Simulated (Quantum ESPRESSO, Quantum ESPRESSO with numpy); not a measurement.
# BAs: band edges against volume, part 2 of 2

How do the gap and the masses of BAs follow its volume? The cell was relaxed beforehand at this level; its volume lies 2.0 % over that of the starting entry.

Quantum ESPRESSO 7.5; DFT PBE, scalar-relativistic, plane waves, PseudoDojo norm-conserving pseudopotentials, table sr-pbe-0.4.1-standard.

So far, gap (eV): step 4 (band edges, V/V0 = 1) 1.21; step 8 (cell volume +2.0 %) 1.23; step 10 (cell volume -4.0 %) 1.17; step 12 (cell volume +4.0 %) 1.25; step 14 (cell volume -6.0 %) 1.15.

**16. Band edges, V/V0 = 1.06**

Contents of bands.in:

```
&control
  verbosity = 'high'
   calculation = 'bands'
   prefix = 'x'
   outdir = './tmp'
   pseudo_dir = './pseudo'
/
&system
  nbnd = 17
   ibrav = 0
   nat = 2
   ntyp = 2
   ecutwfc = 84.0
   occupations = 'smearing'
   smearing = 'gaussian'
   degauss = 0.001
/
&electrons
  diago_full_acc = .true.
  diago_thr_init = 1.0d-9
   conv_thr = 1.0d-10
   mixing_beta = 0.7
   electron_maxstep = 100
/
ATOMIC_SPECIES
 B      10.8100  B.upf
 As     74.9216  As.upf
CELL_PARAMETERS angstrom
     0.000000000    2.451543567    2.451543567
     2.451543567    0.000000000    2.451543567
     2.451543567    2.451543567    0.000000000
ATOMIC_POSITIONS crystal
 B      0.000000000   0.000000000   0.000000000
 As     0.750000000   0.750000000   0.750000000
K_POINTS crystal
 106
   0.000000000  0.395801219  0.395801219 1
   0.000000000  0.411408230  0.411408230 1
   0.015607011  0.395801219  0.411408230 1
   0.015607011  0.411408230  0.395801219 1
   0.011035823  0.406837042  0.417872866 1
  -0.011035823  0.406837042  0.395801219 1
   0.011035823  0.417872866  0.406837042 1
  -0.011035823  0.395801219  0.406837042 1
      [... 98 more points cut here ...]
```

Command:

```
OMP_NUM_THREADS=1 mpirun -n 4 pw.x -nk 4 -in bands.in > bands.out
```

The job ended after 9.8 s (4 MPI ranks of AMD EPYC 7B13 (Zen 3), shared host; peak memory 0.18 GiB).

Principal masses from central differences at 0.008 and 0.03 1/Å; none where several bands meet, where no mass tensor could be fitted or where the gap at the point is too small for a parabola; 0.04 and 0.08 1/Å away from Γ, extrapolated to zero step, since the plane-wave count jumps with k. Band extrema:

| band | point | k1 | k2 | k3 | valleys in the zone | degeneracy | E - E_VBM (eV) | direct gap there (eV) | m1 (m_e) | m2 (m_e) | m3 (m_e) | DOS mass of one valley (m_e) | conductivity mass (m_e) | non-parabolicity (1/eV) |
| --- | --- | --- | --- | --- | --- | --- | --- | --- | --- | --- | --- | --- | --- | --- |
| conduction | Γ-X 0.79 | 0 | 0.3958 | 0.3958 | 6 | 1 | 1.269 | 4.797 | 0.22 | 0.22 | 1.1 | 0.376 | 0.3 | - |
| valence | Γ | 0 | 0 | 0 | 1 | 3 | 0 | 3.196 | - | - | - | - | - | - |

The gap is 1.269 eV, +54 meV against the first member of the series.

**17. Cell, V/V0 = 0.91**

The cell differs from the one that the last finished run ended in (a 3.467 → 3.295 Å, b 3.467 → 3.295 Å, c 3.467 → 3.295 Å).

Contents of scf.in:

```
&control
   calculation = 'scf'
   prefix = 'x'
   outdir = './tmp'
   pseudo_dir = './pseudo'
   tprnfor = .true.
   tstress = .true.
/
&system
   ibrav = 0
   nat = 2
   ntyp = 2
   ecutwfc = 84.0
   occupations = 'smearing'
   smearing = 'gaussian'
   degauss = 0.001
/
&electrons
   conv_thr = 1.0d-10
   mixing_beta = 0.7
   electron_maxstep = 100
/
ATOMIC_SPECIES
 B      10.8100  B.upf
 As     74.9216  As.upf
CELL_PARAMETERS angstrom
     0.000000000    2.329976056    2.329976056
     2.329976056    0.000000000    2.329976056
     2.329976056    2.329976056    0.000000000
ATOMIC_POSITIONS crystal
 B      0.000000000   0.000000000   0.000000000
 As     0.750000000   0.750000000   0.750000000
K_POINTS automatic
 8 8 8 0 0 0
```

Command:

```
OMP_NUM_THREADS=1 mpirun -n 4 pw.x -nk 4 -in scf.in > scf.out
```

Elapsed: 4.4 s, on 4 MPI ranks; peak memory 0.18 GiB; 17 s of CPU time.

The pressure is 15.05 GPa.

The run ends at a pressure of 15.05 GPa.

**18. Band edges, V/V0 = 0.91**

Contents of bands.in:

```
&control
  verbosity = 'high'
   calculation = 'bands'
   prefix = 'x'
   outdir = './tmp'
   pseudo_dir = './pseudo'
/
&system
  nbnd = 17
   ibrav = 0
   nat = 2
   ntyp = 2
   ecutwfc = 84.0
   occupations = 'smearing'
   smearing = 'gaussian'
   degauss = 0.001
/
&electrons
  diago_full_acc = .true.
  diago_thr_init = 1.0d-9
   conv_thr = 1.0d-10
   mixing_beta = 0.7
   electron_maxstep = 100
/
ATOMIC_SPECIES
 B      10.8100  B.upf
 As     74.9216  As.upf
CELL_PARAMETERS angstrom
     0.000000000    2.329976056    2.329976056
     2.329976056    0.000000000    2.329976056
     2.329976056    2.329976056    0.000000000
ATOMIC_POSITIONS crystal
 B      0.000000000   0.000000000   0.000000000
 As     0.750000000   0.750000000   0.750000000
K_POINTS crystal
 106
   0.000000000  0.402435037  0.402435037 1
   0.000000000  0.417268125  0.417268125 1
   0.014833088  0.402435037  0.417268125 1
   0.014833088  0.417268125  0.402435037 1
   0.010488577  0.412923614  0.423412192 1
  -0.010488577  0.412923614  0.402435037 1
   0.010488577  0.423412192  0.412923614 1
  -0.010488577  0.402435037  0.412923614 1
      [... 98 more points cut here ...]
```

Command:

```
OMP_NUM_THREADS=1 mpirun -n 4 pw.x -nk 4 -in bands.in > bands.out
```

It took 9.4 s on 4 MPI ranks; peak memory 0.18 GiB; 37 s of CPU time.

Principal masses from central differences at 0.008 and 0.03 1/Å; none where several bands meet, where no mass tensor could be fitted or where the gap at the point is too small for a parabola; 0.04 and 0.08 1/Å away from Γ, extrapolated to zero step, since the plane-wave count jumps with k. Band extrema:

| band | point | k1 | k2 | k3 | valleys in the zone | degeneracy | E - E_VBM (eV) | direct gap there (eV) | m1 (m_e) | m2 (m_e) | m3 (m_e) | DOS mass of one valley (m_e) | conductivity mass (m_e) | non-parabolicity (1/eV) |
| --- | --- | --- | --- | --- | --- | --- | --- | --- | --- | --- | --- | --- | --- | --- |
| conduction | Γ-X 0.80 | 0 | 0.4024 | 0.4024 | 6 | 1 | 1.119 | 5.28 | 0.211 | 0.211 | 1.11 | 0.367 | 0.289 | - |
| valence | Γ | 0 | 0 | 0 | 1 | 3 | 0 | 3.393 | - | - | - | - | - | - |

The gap is 1.119 eV, -96 meV against the first member of the series.

**19. Cell, V/V0 = 0.88**

The cell differs from the one that the last finished run ended in (a 3.295 → 3.258 Å, b 3.295 → 3.258 Å, c 3.295 → 3.258 Å).

scf.in: that of step 17 with these lines changed.

```diff
@@ -26,5 +26,5 @@
 CELL_PARAMETERS angstrom
-     0.000000000    2.329976056    2.329976056
-     2.329976056    0.000000000    2.329976056
-     2.329976056    2.329976056    0.000000000
+     0.000000000    2.304085290    2.304085290
+     2.304085290    0.000000000    2.304085290
+     2.304085290    2.304085290    0.000000000
 ATOMIC_POSITIONS crystal
```

Command:

```
OMP_NUM_THREADS=1 mpirun -n 4 pw.x -nk 4 -in scf.in > scf.out
```

Run time: 3.8 s. Hardware: 4 MPI ranks; peak memory 0.18 GiB.

The pressure is 21.82 GPa.

The run ends at a pressure of 21.82 GPa.

**20. Band edges, V/V0 = 0.88**

Contents of bands.in:

```
&control
  verbosity = 'high'
   calculation = 'bands'
   prefix = 'x'
   outdir = './tmp'
   pseudo_dir = './pseudo'
/
&system
  nbnd = 17
   ibrav = 0
   nat = 2
   ntyp = 2
   ecutwfc = 84.0
   occupations = 'smearing'
   smearing = 'gaussian'
   degauss = 0.001
/
&electrons
  diago_full_acc = .true.
  diago_thr_init = 1.0d-9
   conv_thr = 1.0d-10
   mixing_beta = 0.7
   electron_maxstep = 100
/
ATOMIC_SPECIES
 B      10.8100  B.upf
 As     74.9216  As.upf
CELL_PARAMETERS angstrom
     0.000000000    2.304085290    2.304085290
     2.304085290    0.000000000    2.304085290
     2.304085290    2.304085290    0.000000000
ATOMIC_POSITIONS crystal
 B      0.000000000   0.000000000   0.000000000
 As     0.750000000   0.750000000   0.750000000
K_POINTS crystal
 106
   0.000000000  0.404292147  0.404292147 1
   0.000000000  0.418960410  0.418960410 1
   0.014668263  0.404292147  0.418960410 1
   0.014668263  0.418960410  0.404292147 1
   0.010372028  0.414664175  0.425036203 1
  -0.010372028  0.414664175  0.404292147 1
   0.010372028  0.425036203  0.414664175 1
  -0.010372028  0.404292147  0.414664175 1
      [... 98 more points cut here ...]
```

Command:

```
OMP_NUM_THREADS=1 mpirun -n 4 pw.x -nk 4 -in bands.in > bands.out
```

It took 8.5 s on 4 MPI ranks; peak memory 0.18 GiB.

Principal masses from central differences at 0.008 and 0.03 1/Å; none where several bands meet, where no mass tensor could be fitted or where the gap at the point is too small for a parabola; 0.04 and 0.08 1/Å away from Γ, extrapolated to zero step, since the plane-wave count jumps with k. Band extrema:

| band | point | k1 | k2 | k3 | valleys in the zone | degeneracy | E - E_VBM (eV) | direct gap there (eV) | m1 (m_e) | m2 (m_e) | m3 (m_e) | DOS mass of one valley (m_e) | conductivity mass (m_e) | non-parabolicity (1/eV) |
| --- | --- | --- | --- | --- | --- | --- | --- | --- | --- | --- | --- | --- | --- | --- |
| conduction | Γ-X 0.81 | 0 | 0.4043 | 0.4043 | 6 | 1 | 1.083 | 5.394 | 0.21 | 0.21 | 1.11 | 0.366 | 0.288 | - |
| valence | Γ | 0 | 0 | 0 | 1 | 3 | 0 | 3.442 | - | - | - | - | - | - |

The gap is 1.083 eV, -132 meV against the first member of the series.

**21. The series**

This step: DFT PBE, scalar-relativistic, plane waves, PseudoDojo norm-conserving pseudopotentials, table sr-pbe-0.4.1-standard (Quantum ESPRESSO with numpy post-processing).

Volume imposed; symmetry fixes shape and sites; hole masses are thermal values and scatter by a few per cent. Series, by row:

```csv
V/V0,strain of the first free axis,strain of the second free axis,pressure (GPa),volume (Å³/atom),gap (eV),VBM,CBM,electron conductivity mass (m_e),hole conductivity mass (m_e)
0.88,-,-,21.82,12.23,1.083,Γ,Γ-X 0.81,0.288,0.314
0.91,-,-,15.05,12.65,1.119,Γ,Γ-X 0.80,0.289,0.313
0.94,-,-,9.25,13.07,1.153,Γ,Γ-X 0.80,0.291,0.312
0.96,-,-,5.86,13.34,1.174,Γ,Γ-X 0.80,0.292,0.319
0.98,-,-,2.79,13.62,1.195,Γ,Γ-X 0.80,0.294,0.321
1,-,-,0.02,13.9,1.215,Γ,Γ-X 0.80,0.295,0.325
1.02,-,-,-2.48,14.18,1.234,Γ,Γ-X 0.79,0.297,0.327
1.04,-,-,-4.73,14.46,1.252,Γ,Γ-X 0.79,0.298,0.331
1.06,-,-,-6.77,14.73,1.269,Γ,Γ-X 0.79,0.3,0.334
```

**22. Outcome**

```json
{
 "V/V0 = 0.88": "gap 1.083 eV, electron conductivity mass 0.288 mₑ, pressure 21.8 GPa",
 "V/V0 = 0.91": "gap 1.119 eV, electron conductivity mass 0.289 mₑ, pressure 15.1 GPa",
 "V/V0 = 0.94": "gap 1.153 eV, electron conductivity mass 0.291 mₑ, pressure 9.2 GPa",
 "V/V0 = 0.96": "gap 1.174 eV, electron conductivity mass 0.292 mₑ, pressure 5.9 GPa",
 "V/V0 = 0.98": "gap 1.195 eV, electron conductivity mass 0.294 mₑ, pressure 2.8 GPa",
 "V/V0 = 1": "gap 1.215 eV, electron conductivity mass 0.295 mₑ, pressure 0.0 GPa",
 "V/V0 = 1.02": "gap 1.234 eV, electron conductivity mass 0.297 mₑ, pressure -2.5 GPa",
 "V/V0 = 1.04": "gap 1.252 eV, electron conductivity mass 0.298 mₑ, pressure -4.7 GPa",
 "V/V0 = 1.06": "gap 1.269 eV, electron conductivity mass 0.3 mₑ, pressure -6.8 GPa"
}
```

In words: A parabola through the 5 volumes nearest rest with the conduction minimum at Γ–X gives dE_g/dlnV = 0.96 eV at V/V0 = 1, and the pressures give a bulk modulus of 132 GPa there, so the gap moves by -7 meV/GPa. The structure type is kept, and no dislocations or phase changes relieve the strain. Masses in the series are curvatures where the edge is a single band and thermal averages where it is degenerate or crowded, so they are not all alike in kind. Semilocal functionals usually give gaps that are too small, and light masses that are too light along with them. Spin–orbit coupling is left out, which can shift and split bands of the heavier elements.

[Launcher and loader lines and one remark on files are left out of these logs.]

[Logs are printed without paths, hosts, clocks, repeated set-up lines and the standing remarks that a program may print on its own settings, such as how far it seeks lower states.]

[Hosts, paths, dates, database ids (printed as entryN), source tags and the programs' standing remarks are cut or masked in the printed files.]
